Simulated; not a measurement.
# Optical spectrum of TiBr (model structure), level by level

How far do the settings move the optical read-outs of TiBr (model structure)? The cell was made here by substitution or stacking, whether or not such a phase is known.

Main program and level: unnamed code; DFT, PBE, plane-wave PAW, default files, scalar-relativistic, independent-particle optical response without local fields.

This is a report of a sequence of runs, with most program output left out.

## 1. Starting point

The cell holds 4 atoms: 2 Br and 2 Ti. Cell: a = 5.850 Å, b = 3.370 Å, c = 35.444 Å, α = 90.0°, β = 90.0°, γ = 150.0°. All Zr replaced by Ti in a single layer of ZrBr. Vacuum lies along c. The height across the vacuum is the one that the program set for its solve, not the one typed.

As a file:

```cif
data_structure
_symmetry_space_group_name_H-M 'P 1'
_symmetry_Int_Tables_number 1
_cell_length_a 5.8497
_cell_length_b 3.3696
_cell_length_c 35.4440
_cell_angle_alpha 90.000
_cell_angle_beta 90.000
_cell_angle_gamma 150.000
_cell_volume 349.32
loop_
_atom_site_label
_atom_site_type_symbol
_atom_site_fract_x
_atom_site_fract_y
_atom_site_fract_z
_atom_site_occupancy
Br1 Br 0.33410 0.00230 0.39391 1
Br2 Br 0.33149 0.99447 0.22965 1
Ti3 Ti 0.00000 0.00000 0.34318 1
Ti4 Ti 0.66559 0.99676 0.28037 1
```

## 2. Relaxation

Spectra hang on bond lengths, so the cell is first brought to its minimum.

This step: DFT, PBE, plane-wave PAW, default files, scalar-relativistic, relaxation.

input.yaml reads:

```yaml
crystal:
  lattice:
    - [5.84969045, 0.0, 0.0]
    - [-2.91817661, 1.68479245, 0.0]
    - [0.0, 0.0, 22.10122998]
  atoms:
    - { symbol: Br, position: [0.33409926, 0.00229779, 0.63171261] }
    - { symbol: Br, position: [0.33148864, 0.99446593, 0.36828739] }
    - { symbol: Ti, position: [0.0, 0.0, 0.55036301] }
    - { symbol: Ti, position: [0.66558791, 0.99676372, 0.44963699] }
  periodic: [true, true, false]
kpoints:
  mp_grid: { grid: [15, 15, 1] }
scf:
  occupations: { method: fermi_dirac, width: 0.05 }
hamiltonian:
  xc: pbe
  pseudopotentials: { kind: paw }
output:
  forces: true
  stress: true
relax:
  f_tol: 0.02
  max_steps: 50
  cell: {}
```

The run is started by

```
dft run input.yaml --threads 4 --pin off --max-ram 8192MiB --backend cpu --events-out ev --progress --plain --runs-dir out
```

Run time: 29 s. Hardware: 4 threads of Intel Xeon 6975P-C (Granite Rapids), shared host; peak memory 1.2 GiB; 1.8 min of CPU time.

With the open boundary the program solves in a cell lengthened to 35.4 Å along the normal; volumes below are of that cell.

Step by step:

```
step  energy less that of the first step (eV)  largest force component (eV/Å)  volume (Å³)
   1                                   0.0000                          0.5226       349.32
   2                                   0.1568                          2.4593       345.23
   3                                  -0.0870                          0.2959       345.56
   4                                  -0.0930                          0.0353       343.76
   5                                  -0.0933                          0.0049       344.32
  6*                                  -0.0932                          0.0049       344.32
```

Relaxation steps marked * repeat the geometry before them on a plane-wave basis chosen anew for their cell, so energy and pressure can jump there. Relaxation step 2 was tried and not accepted.

Forces are held to the 4 operations that the run works with; a distortion that breaks them can't arise in this run.

```
cell as run  before  after  change
      a (Å)   5.850  5.802  -0.8 %
      b (Å)   3.370  3.349  -0.6 %
```

The atoms that moved most (Å, along periodic axes as changes of fractional coordinates times the final cell, across vacuum about the mean position):

```
atom      dx      dy      dz  length
 Br1   0.004  -0.006  -0.108   0.108
 Br2  -0.004   0.006   0.108   0.108
 Ti4  -0.002   0.003   0.068   0.068
 Ti3   0.002  -0.003  -0.068   0.068
```

Final coordinates:

```xyz
4
Lattice="5.8016 -0.0104 0.0000 -2.8972 1.6796 0.0000 0.0000 0.0000 35.4440" Properties=species:S:1:pos:R:3
Br    1.9353   -0.0059   13.8535
Br   -0.9616    1.6732    8.2478
Ti    0.0015   -0.0026   12.0953
Ti    0.9721    1.6699   10.0059
```

The relaxation ends with a largest force component of 0.0049 eV/Å.

## 3. Spectrum

With the density converged, the vertical transitions are summed over the zone.

This step: DFT, PBE, plane-wave PAW, default files, scalar-relativistic, independent-particle optical response without local fields.

input.yaml reads:

```yaml
crystal:
  lattice:
    - [5.8015727569, -0.0104449316, 0.0]
    - [-2.8971809034, 1.6796499046, 0.0]
    - [0.0, 0.0, 20.61]
  atoms:
    - { symbol: Br, position: [0.3328467138, -0.0014598561, 0.6359941202] }
    - { symbol: Br, position: [0.3327411912, 0.9982235761, 0.3640058798] }
    - { symbol: Ti, position: [-0.0005220075, -0.0015660201, 0.5506887228] }
    - { symbol: Ti, position: [0.6661099125, 0.9983297401, 0.4493112772] }
kpoints:
  mp_grid: { grid: [21, 21, 1] }
scf:
  occupations: { method: fermi_dirac, width: 0.05 }
hamiltonian:
  xc: pbe
  pseudopotentials: { kind: paw }
output:
  optics:
    e_range: [0, 15]
    de: 0.05
    sigma: 0.15
    drude_damping: 0.05
    nscf_kmesh: { grid: [36, 36, 1] }
    bands: { spectra_wanted_up_to: 15 }
```

Elapsed: 2.1 min, on 4 threads; peak memory 5.1 GiB; 6.9 min of CPU time.

This run has no spin polarisation, although Ti can carry a moment.

This step gave:

| Property | Result |
| --- | --- |
| strongest absorbance peak | 10.61 eV |
| peak absorbance | 19.72 % |
| bands summed | 80 |
| spectra valid up to | 22.02 eV |
| program's estimate of the k-sum error in Im epsilon | 0.02 % |
| electrons in the f-sum | 27.57 |

The absorbance of the free sheet has structure finer than the step of the table below, so its rows give means over 0.5 eV, whole bins alone (the curve runs from 0.3 to 15 eV). Peaks (eV: height): E ∥ x 2.20: 18.2, 3.55: 11.4, 4.10: 18.8, 9.10: 18.2, 10.60: 19.7, 11.40: 17.6, 12.75: 15.6; E ∥ y 2.20: 18.2, 3.55: 11.4, 4.10: 18.8, 9.10: 18.2, 10.60: 19.7, 11.40: 17.6, 12.75: 15.6.

Absorbance of the free sheet against photon energy; means over each step:

```
photon energy (eV)  E ∥ x (%)  E ∥ y (%)
               1.0       4.03       4.03
               1.5       5.83       5.83
               2.0       14.9       14.9
               2.5       10.2       10.2
               3.0       10.4       10.4
               3.5       10.3       10.3
               4.0       14.9       14.9
               4.5       10.5       10.5
               5.0       9.03       9.03
               5.5       8.83       8.83
               6.0       7.20       7.20
               6.5       8.34       8.33
               7.0       8.26       8.26
               7.5       7.58       7.58
               8.0       8.11       8.11
               8.5       11.4       11.4
               9.0       16.6       16.6
               9.5       14.6       14.6
              10.0       17.5       17.5
              10.5       19.1       19.1
              11.0       15.6       15.7
              11.5       15.9       15.9
              12.0       12.5       12.5
              12.5       14.2       14.2
              13.0       14.5       14.5
              13.5       12.1       12.1
              14.0       9.93       9.93
              14.5       8.52       8.52
```

## 4. Functional r2SCAN

The geometry of step 3 again, with the functional and the cutoff changed.

One rung up from the GGA: a meta-GGA.

This step: DFT, r2SCAN, plane-wave PAW, default files, scalar-relativistic, independent-particle optical response without local fields.

Edit input.yaml of step 3 so:

```diff
@@ -15,3 +15,3 @@
 hamiltonian:
-  xc: pbe
+  xc: r2scan
   pseudopotentials: { kind: paw }
```

Total energies of two functionals don't compare. The cutoff isn't typed and follows the default for these files.

Run time: 4.8 min. Hardware: 4 threads; peak memory 6.9 GiB.

This step gave:

* strongest absorbance peak: 11.36 eV
* peak absorbance: 21.36 %
* bands summed: 79
* spectra valid up to: 22.50 eV
* program's estimate of the k-sum error in Im epsilon: 0.03 %
* electrons in the f-sum: 28.89

The absorbance of the free sheet, E ∥ x has structure finer than the step of the table below, so its rows give means over 0.5 eV, whole bins alone (the curve runs from 0.3 to 15 eV). Peaks (eV: height): base run 2.20: 18.2, 3.55: 11.4, 4.10: 18.8, 9.10: 18.2, 10.60: 19.7, 11.40: 17.6, 12.75: 15.6; functional r2SCAN 2.00: 15.5, 2.40: 15.4, 4.50: 17.9, 9.90: 18.6, 11.35: 21.4, 12.10: 17.9, 13.55: 16.7.

The runs together, line E ∥ x. The absorbance of the free sheet, E ∥ x by photon energy; means over each step:

```
photon energy (eV)  base run (%)  functional r2SCAN (%)
               1.0          4.03                   3.90
               1.5          5.83                   4.48
               2.0          14.9                   12.5
               2.5          10.2                   12.3
               3.0          10.4                   8.71
               3.5          10.3                   9.31
               4.0          14.9                   9.35
               4.5          10.5                   15.4
               5.0          9.03                   9.69
               5.5          8.83                   8.85
               6.0          7.20                   8.48
               6.5          8.34                   6.30
               7.0          8.26                   8.20
               7.5          7.58                   8.41
               8.0          8.11                   6.51
               8.5          11.4                   7.99
               9.0          16.6                   9.92
               9.5          14.6                   12.9
              10.0          17.5                   17.0
              10.5          19.1                   14.4
              11.0          15.6                   19.4
              11.5          15.9                   19.2
              12.0          12.5                   16.8
              12.5          14.2                   13.9
              13.0          14.5                   13.9
              13.5          12.1                   16.1
              14.0          9.93                   13.9
              14.5          8.52                   11.4
```

The strongest peak goes from 10.6 to 11.4 eV, at 2.3 times the base run's time.

## 5. One more variant

In this try the input is made faulty on purpose, to show what that does.

This step: DFT, PBE, plane-wave PAW, default files, scalar-relativistic, independent-particle optical response without local fields.

Edit input.yaml of step 4 so:

```diff
@@ -11,7 +11,8 @@
 kpoints:
-  mp_grid: { grid: [21, 21, 1] }
+  mp_grid: { grid: [1, 1, 1] }
 scf:
   occupations: { method: fermi_dirac, width: 0.05 }
+  max_iter: 50
 hamiltonian:
-  xc: r2scan
+  xc: pbe
   pseudopotentials: { kind: paw }
```

It took 2 min on 4 threads; peak memory 5.1 GiB.

The run finished. A setting was moved off its sound value on purpose, so it serves as a test and not as the result.

The fault put into the input: one k-point for a small cell (kpoints.mp_grid.grid = [1, 1, 1]).

The cure is to go back to the base run's input.

The strongest peak goes from 10.6 to 10.5 eV, at about the same cost.

The absorbance of the free sheet, E ∥ x has structure finer than the step of the table below, so its rows give means over 0.5 eV, whole bins alone (the curve runs from 0.3 to 15 eV). Peaks (eV: height): sound run 2.20: 18.2, 3.55: 11.4, 4.10: 18.8, 9.10: 18.2, 10.60: 19.7, 11.40: 17.6, 12.75: 15.6; this run 2.25: 17.9, 3.15: 11.3, 4.25: 19.4, 9.25: 18.3, 10.50: 21.7, 11.50: 17.3, 12.65: 17.0.

The runs together, line E ∥ x. Absorbance of the free sheet, E ∥ x against photon energy; means over each step:

```
photon energy (eV)  sound run (%)  this run (%)
               1.0           4.03          4.00
               1.5           5.83          4.85
               2.0           14.9          13.7
               2.5           10.2          10.5
               3.0           10.4          9.47
               3.5           10.3          9.88
               4.0           14.9          13.1
               4.5           10.5          12.7
               5.0           9.03          9.40
               5.5           8.83          9.67
               6.0           7.20          7.57
               6.5           8.34          8.65
               7.0           8.26          8.89
               7.5           7.58          7.49
               8.0           8.11          8.14
               8.5           11.4          12.1
               9.0           16.6          16.8
               9.5           14.6          15.6
              10.0           17.5          17.1
              10.5           19.1          20.6
              11.0           15.6          15.3
              11.5           15.9          15.9
              12.0           12.5          12.4
              12.5           14.2          14.8
              13.0           14.5          14.2
              13.5           12.1          12.1
              14.0           9.93          10.1
              14.5           8.52          8.48
```

## 6. Functional LDA

The cell stays as it is, so only the potential changes with the functional.

This step: DFT, LDA, plane-wave PAW, default files, scalar-relativistic, independent-particle optical response without local fields.

Edit input.yaml of step 5 so:

```diff
@@ -11,8 +11,7 @@
 kpoints:
-  mp_grid: { grid: [1, 1, 1] }
+  mp_grid: { grid: [21, 21, 1] }
 scf:
   occupations: { method: fermi_dirac, width: 0.05 }
-  max_iter: 50
 hamiltonian:
-  xc: pbe
+  xc: lda
   pseudopotentials: { kind: paw }
```

It took 2.1 min on 4 threads; peak memory 5.1 GiB; 6.8 min of CPU time.

Numbers from this step:

```
strongest absorbance peak                           : 10.54 eV
peak absorbance                                     : 19.98 %
spectra valid up to                                 : 22.18 eV
program's estimate of the k-sum error in Im epsilon : 0.02 %
electrons in the f-sum                              : 27.48
```

The absorbance of the free sheet, E ∥ x has structure finer than the step of the table below, so its rows give means over 0.25 eV, whole bins alone (the curve runs from 0.3 to 15 eV). Peaks (eV: height): base run 2.200: 18.2, 3.550: 11.4, 4.100: 18.8, 9.100: 18.2, 10.600: 19.7, 11.400: 17.6, 12.750: 15.6; functional LDA 2.150: 19.0, 4.050: 19.1, 6.750: 10.0, 9.050: 17.8, 10.550: 20.0, 11.350: 17.1, 12.650: 15.7.

The runs together, line E ∥ x. Absorbance of the free sheet, E ∥ x against photon energy; means over each step:

```
photon energy (eV)  base run (%)  functional LDA (%)
              0.50          3.80                3.74
              0.75          4.17                4.23
              1.00          3.94                4.01
              1.25          4.28                4.41
              1.50          5.06                5.32
              1.75          10.8                11.0
              2.00          14.5                15.6
              2.25          16.2                15.8
              2.50          8.85                8.63
              2.75          9.05                9.79
              3.00          11.0                11.3
              3.25          9.74                10.1
              3.50          10.9                11.1
              3.75          9.95                11.4
              4.00          16.1                17.8
              4.25          15.4                13.4
              4.50          9.76                9.36
              4.75          9.32                9.43
              5.00          9.20                9.08
              5.25          8.23                8.45
              5.50          9.30                9.52
              5.75          7.94                7.82
              6.00          7.09                7.40
              6.25          7.31                7.77
              6.50          8.30                9.21
              6.75          9.55                9.83
              7.00          8.37                7.75
              7.25          6.99                7.38
              7.50          7.96                7.66
              7.75          7.06                7.12
              8.00          7.86                8.02
              8.25          10.1                10.4
              8.50          11.2                12.6
              8.75          13.7                16.5
              9.00          17.0                17.4
              9.25          16.7                15.5
              9.50          14.3                13.6
              9.75          14.4                15.2
             10.00          17.9                18.8
             10.25          19.1                18.4
             10.50          19.1                19.4
             10.75          18.3                17.0
             11.00          15.0                14.5
             11.25          16.2                16.1
             11.50          16.4                15.4
             11.75          13.1                12.8
             12.00          12.1                11.7
             12.25          13.2                12.1
             12.50          14.1                14.6
             12.75          15.4                15.0
             13.00          14.4                13.1
             13.25          13.4                12.7
             13.50          11.9                11.8
             13.75          11.1                10.9
             14.00          9.82                9.80
             14.25          9.12                8.66
             14.50          8.41                8.05
             14.75          8.26                8.10
```

The strongest peak goes from 10.6 to 10.5 eV, at about the same cost.

## 7. Spin-orbit coupling

Spin-orbit coupling splits p, d and f bands, most on heavy atoms, and doubles the states to solve for.

This step: DFT, PBE, plane-wave PAW, default files, with spin-orbit coupling, independent-particle optical response without local fields.

Edit input.yaml of step 6 so:

```diff
@@ -15,4 +15,7 @@
 hamiltonian:
-  xc: lda
-  pseudopotentials: { kind: paw }
+  xc: pbe
+  pseudopotentials: { kind: paw_fr }
+magnetization:
+  noncollinear: true
+  spin_orbit: true
 output:
```

Wall time 25 min (4 threads); peak memory 7 GiB.

The run was cut off at the time limit after its SCF cycle had converged; no result of it is taken.

(Part 1 of 2 ends here.)

[Logs are printed without paths, hosts, clocks, repeated set-up lines and the standing remarks that a program may print on its own settings, such as how far it seeks lower states.]

[Hosts, paths, dates, database ids (printed as entryN), source tags and the programs' standing remarks are cut or masked in the printed files.]
